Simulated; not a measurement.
# Phonon transport in GaN (P6_3mc), part 2 of 3

Aim: the lattice thermal conductivity of GaN against temperature, and which phonons carry it.

Measurements to reproduce:
- thermal conductivity 210 W/m/K near room temperature (given in “Combining the AFLOW GIBBS and Elastic Libraries to efficiently and robustly screen thermo-mechanical properties of solids”, 2017, arXiv:1611.05714)

DFT LDA, scalar-relativistic, plane waves, PAW; PAW set soft_1.

So far. Step 2 (A first coarse run): The start is under -4.5 GPa at this level and looks like an insulator or semiconductor on this mesh. Step 4 (Relaxing to small residual forces and stress): The residual pressure is -0.0016 GPa, small enough for phonons. The relaxed cell has a = 3.152, c = 5.138 Å (conventional setting).

The database entry behind the starting cell differs from later determinations by our own check (about 0.3 % short, ideal inner coordinate), so it need not match the best structure at ambient conditions.

### 5. A cheap rung

A small supercell and a short cutoff cost little, and show how far such settings carry.

input.yaml

```yaml
crystal:
  lattice:
    - [3.15164975, 0.0, 0.0]
    - [-1.575824875, 2.7294087473, 0.0]
    - [0.0, 0.0, 5.1383029334]
  atoms:
    - { symbol: Ga, position: [0.3333333333, 0.6666666667, -0.0006990692] }
    - { symbol: Ga, position: [0.6666666667, 0.3333333333, 0.4993009308] }
    - { symbol: "N", position: [0.3333333333, 0.6666666667, 0.3756990692] }
    - { symbol: "N", position: [0.6666666667, 0.3333333333, 0.8756990692] }
kpoints:
  mp_grid: { grid: [12, 12, 4] }
hamiltonian:
  xc: lda
  pseudopotentials: { kind: paw, paw: { folder: soft_1 }, xc_functional: pbe }
scf:
  occupations: { method: fixed }
  lower_state_search: "off"
output:
  eigenvalues: true
phonons:
  method: fd
  dielectric: true
  qmesh: [6, 6, 4]
  temperatures: { t_max: 1000, t_step: 50 }
  qpath:
    path:
      - [[0.0, 0.0, 0.0], [0.5, 0.0, 0.0], [0.33333333, 0.33333333, 0.0], [0.0, 0.0, 0.0], [0.0, 0.0, 0.5], [0.5, 0.0, 0.5], [0.33333333, 0.33333333, 0.5], [0.0, 0.0, 0.5]]
      - [[0.5, 0.0, 0.5], [0.5, 0.0, 0.0]]
      - [[0.33333333, 0.33333333, 0.0], [0.33333333, 0.33333333, 0.5]]
    npoints: 10
  third_order: { supercell: [3, 3, 2], pair_cutoff: 2.084 }
  lattice_thermal_conductivity:
    qmesh: [13, 13, 7]
    temperatures: [50.0, 100.0, 150.0, 200.0, 300.0, 400.0, 500.0, 600.0, 800.0, 1000.0]
    isotope_mass_variance:
      - { species: Ga, variance: 0.0001971 }
      - { species: "N", variance: 1.838e-05 }
```

On the command line:

```
$ dft run input.yaml --threads 18 --pin off --max-ram 92160MiB --backend cuda --events-out ev --progress --plain --runs-dir out
```

Numbers of over 12 decimals in the logs are rounded to 6 here.

The log of the run:

```text
Warning: phonons: the dynamical matrix that this run interpolates holds no multipole term above the dipole-dipole one, and a site of this crystal is no centre of inversion, so its interpolated transverse optical and acoustic branches and sound speeds can stay off near Gamma, and the density of states and the thermodynamics with them. What a run solves at a wave vector of phonons.qpoints, Gamma apart, where the deck admits one, is free of this, and under fd what a larger phonons.supercell samples
Warning: phonons.dielectric: true without phonons.rigid_motions: the static dielectric tensor ε⁰ will be withheld (ε∞, Z* and the rows of modes are given); for a crystal or a slab, whose only rigid motions are the translations, set phonons.rigid_motions: translations
[...]
concurrent solve slots: 13 of 18 are kept, ahead of what memory takes: no pass of the eigensolver takes more rounds on 13
[...]
Crystal: 48 atoms, lattice volume = 530.405 Å³
Basis set: ecut = 420 eV, 10341 PW (Γ), FFT grids on a1, −2a1+a2−a3, 2a1+a3
Bands: 264, of which v1, the nominal top of the filled ones, is band 216 counted from 1 (215 counted from 0)
Symmetry: 24 space group operations
k-points: 26 of 48
[...]
SCF iter   1: F=—  HF=-97970.375572 eV  |F-HF|=—  |Δ(HF+E_count)|=         —  Δρ=3.25e-8  dr2=4.58e-12  ethr=1.00e-12  ⟨swp⟩=3.0  Hψ=16957  notcnv=0
[...]
SCF iter   2: F=-97970.375572 eV  HF=-97970.375572 eV  |F-HF|=2.91e-11  |Δ(HF+E_count)|=  2.91e-11  Δρ=1.44e-8  dr2=7.43e-13  ethr=1.00e-12  ⟨swp⟩=3.0  Hψ=14731  notcnv=0
SCF 1 converged in 2 iterations: F = -97970.375572 eV  dr2 = 7.43e-13
[...]
Crystal: 4 atoms, lattice volume = 44.200 Å³
Basis set: ecut = 420 eV, 845 PW (Γ), exchange–correlation on 48×48×72 points (8 copies of the dense FFT grid, shifted against one another)
Bands: 22, of which v1, the nominal top of the filled ones, is band 18 counted from 1 (17 counted from 0)
Symmetry: 12 space group operations
k-points: 164 of 576 (irreducible under 2 space group operations, time reversal used)
[...]
SCF iter   1: F=—  HF=-8164.197966 eV  |F-HF|=—  |Δ(HF+E_count)|=         —  Δρ=7.61e-8  dr2=1.94e-12  ethr=1.66e-8  ⟨swp⟩=3.0  Hψ=24004  notcnv=0  defer=300
eigensolver tolerance schedule: the retry pair's looser diagonalisation over-reported the residual by 3086762.87 of it (diagonalisation noise at an unbounded share of the residual, at the tolerance the schedule requests for it); recorded, not acted on — ethr = c·dr2/N_el stays at c = 1.0e-1
[...]
SCF 2 converged in 2 iterations: F = -8164.197966 eV  dr2 = 1.76e-12
[...]
SCF 1 converged in 4 iterations: F = -8164.198407 eV  dr2 = 2.42e-8
[...]
q = [0.0000, -0.5000, 0.0000] (star 3, supercell 6; hermiticity 2.29e-16, symmetrization 5.80e-6): 136.79 184.25 194.80 237.25 306.70 317.92 580.17 592.91 612.68 645.79 679.14 698.61
[...]
joined force constants: q→R imaginary residual 3.29e-19
  density of states and harmonic sums: on the 24×24×12 q-mesh, interpolated from the force constants of a 6×6×4 supercell (with the dipole–dipole term)
  largest difference from the sums on the solved wave vectors: F 4.98e-3 eV, S 6.76e-6 and C_V 1.74e-6 eV/K
  zero-point energy: 0.314798 eV/cell   skipped modes (ω ≤ 0): 3   left out of the sums: 3.62e-5 of the cell's modes: C_V's classical limit lies that fraction below 3 k_B per atom; for a crystal, a wire or a layer, F and S can be off by more, and a phonons.interpolated_qmesh denser along its periods is the remedy for the sampling
--- Third-order force constants: 124 member SCFs in a 3×3×2 supercell (pair cutoff 2.084 Å, amplitude 0.03 Å, SCF threshold 1.00e-9 eV, Σ member SCF iterations 1117) ---
  symmetry images taken by strict's conditions (phonons.symmetry_images: auto; settled by the asymmetry read); asymmetry of the core-correction force 6.3e-7 eV/Å at the most on a site, 2.4e-5 eV/Å summed over every site of the supercell
  52 force-constant blocks with the first atom in the home cell, fitted with 34 parameters over 6 symmetry orbits; no atom triplet left out
  sum-rule residual: 1.763e0 → 8.566e-14 eV/Å³; symmetrization residual: 1.758e-1 eV/Å³; largest sum-rule correction relative to its orbit: 4.592e-2, on the orbit of the block of home site 2 with site 2 of cell (0, 0, 0) and site 2 of cell (0, 0, 0), whose norm before the correction was 1.495e2 eV/Å³
--- Lattice thermal conductivity: 13×13×7 mesh (84 irreducible points), tetrahedron method ---
  three-phonon and isotope scattering only; four-phonon, boundary and, in a metal, phonon-electron scattering are left out
  each conductivity is what the modes' populations carry and what the coherences between them add
  conductivity (a third of the tensor's trace), W/(m K), in the relaxation-time approximation and from the full solution:
       T (K)   relaxation time   full solution  iterations             ending  least Ritz value
       50.00         2395.1330       2402.9318           5          converged          8.458e-1
      100.00         1043.7585       1039.8519           5          converged          7.996e-1
      150.00          654.9427        648.7891           7          converged          6.656e-1
      200.00          469.7927        464.1896           8          converged          6.194e-1
      300.00          308.6562        304.5052           8          converged          5.908e-1
      400.00          239.2931        236.0624           8          converged          5.840e-1
      500.00          199.8179        197.1795           9          converged          5.771e-1
      600.00          173.5544        171.3287           9          converged          5.758e-1
      800.00          139.6539        137.9687           9          converged          5.726e-1
     1000.00          118.0299        116.6844           9          converged          5.691e-1
```

Run time: 6 min. Hardware: 1 × NVIDIA GB200 with 18 threads of Arm Neoverse V2, shared host; peak memory 3.6 GiB; 44 min of CPU time.

Numbers from this step:

| Property | Result |
| --- | --- |
| lowest frequency on the path | 0 cm⁻¹ |
| zero-point energy | 0.3148 eV/cell |
| point group | 6mm |
| highest frequency | 735.6 cm⁻¹ |
| Debye temperature from the second moment | 885 K |
| κ at 300 K (relaxation time) | 308.6 W/m/K |
| κ at 300 K (full solution) | 304.5 W/m/K |
| dipole term | run |
| mean free path at half of κ | 397 nm |
| share of κ above the three lowest branches | 0.3 |
| third-order blocks | 52 |
| periodic aliases dropped | 0 |
| largest relative sum-rule correction | 0.04592 |
| displaced cells, third order | 124 |

W/m/K. Kappa, by row:

```csv
T (K),RTA xx,RTA yy,RTA zz,full xx,full yy,full zz,coherence part xx,coherence part yy,coherence part zz,ending,iterations,least Ritz value
50,2487,2487,2212,2514,2514,2181,8.85e-4,8.85e-4,5.89e-4,converged,5,0.846
100,1042,1042,1047,1046,1046,1027,0.004118,0.004118,0.002507,converged,5,0.8
150,650.3,650.3,664.2,648.8,648.8,648.7,0.00868,0.00868,0.00522,converged,7,0.666
200,465.7,465.7,478.1,463.2,463.2,466.1,0.0147,0.0147,0.008907,converged,8,0.619
300,305.4,305.4,315.1,303.3,303.3,306.9,0.0276,0.0276,0.01702,converged,8,0.591
400,236.5,236.5,244.8,234.9,234.9,238.5,0.03944,0.03944,0.02447,converged,8,0.584
500,197.4,197.4,204.7,196,196,199.5,0.04995,0.04995,0.03112,converged,9,0.577
600,171.3,171.3,178,170.2,170.2,173.5,0.0594,0.0594,0.03722,converged,9,0.576
800,137.8,137.8,143.4,137,137,139.9,0.07589,0.07589,0.04849,converged,9,0.573
1000,116.4,116.4,121.3,115.8,115.8,118.4,0.09007,0.09007,0.05908,converged,9,0.569
```

This rung gives 309 W/(m K) at 300 K by relaxation time, but with 72 atoms, 1 neighbour distance inside the cutoff and a 13×13×7 mesh it is a test, not the conductivity of the crystal.

(Continued in part 3 of 3.)

[Logs are printed without paths, hosts, clocks, repeated set-up lines and the standing remarks that a program may print on its own settings, such as how far it seeks lower states.]

[Hosts, paths, dates, database ids (printed as entryN), source tags and the programs' standing remarks are cut or masked in the printed files.]

[A step with changed settings may run another functional than the one named; its input shows which.]
